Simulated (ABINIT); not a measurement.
Two runs on LiF (Griceite).

```
Li F
1.0
     0.00000    2.01400    2.01400
     2.01400    0.00000    2.01400
     2.01400    2.01400    0.00000
Li F
1 1
Direct
  0.00000 0.00000 0.00000
  0.50000 0.50000 0.50000
```

The cell and positions come from the Crystallography Open Database and are kept as given unless a step says otherwise.

The first (ABINIT, G0W0 on LDA, norm-conserving files, 6×6×6 mesh, 24 bands, screening to 130.6 eV, Godby-Needs plasmon pole) moved the gap on the mesh from 8.86 eV to 13.53 eV.

Q: What gap does the second give (ABINIT, evGW0 on LDA, norm-conserving files, 6×6×6 mesh, 24 bands, screening to 130.6 eV, Godby-Needs plasmon pole, carried to self-consistency)?

14.21 eV, that is +0.69 eV from the first. Updating the levels in G widens the gap a little.

Measured cost of this study's runs, whether or not they are used above (ABINIT, LDA, LiF, 2 atoms, cutoff 36 Ha), all on 4 MPI ranks of Arm Neoverse V2, shared host:

| run | k-mesh | bands | screening cutoff | frequencies | runs | wall time |
| --- | --- | --- | --- | --- | --- | --- |
| SCF | 8×8×8 | – | – | – | 1 | 3.3 s |
| states at fixed density | 6×6×6 | 28 | – | – | 1 | 2.9 s |
| screening | 6×6×6 | 24 | 4.8 Ha | plasmon pole | 1 | 3.7 s |
| G0W0 self-energy | 6×6×6 | 24 | 4.8 Ha | plasmon pole | 1 | 1.7 s |
| evGW0 self-energy, one cycle | 6×6×6 | 24 | 4.8 Ha | plasmon pole | 3 | 23 s each |

Each time is that of one step. Some steps read the files of earlier runs, which need not all be listed here.

[Paths, hosts, dates, memory and timing lines, banners, echoed tables and standing remarks are left out of the program output.]

[Logs are printed without paths, hosts, clocks, repeated set-up lines and the standing remarks that a program may print on its own settings, such as how far it seeks lower states.]

[Runs of the session that timed out or met a known fault of the program may be left out.]

[Hosts, paths, dates, database ids (printed as entryN), source tags and the programs' standing remarks are cut or masked in the printed files.]

[G0W0 gaps are taken among the corrected bands and points alone; a level outside them can change the order at an edge.]

[Where the unnamed code stands beside ABINIT at settings called matched, ABINIT's density can come from a denser mesh and the files from another edition; pairs whose starting gaps differed by over 0.03 eV were left out, so agreement reads better than it is.]
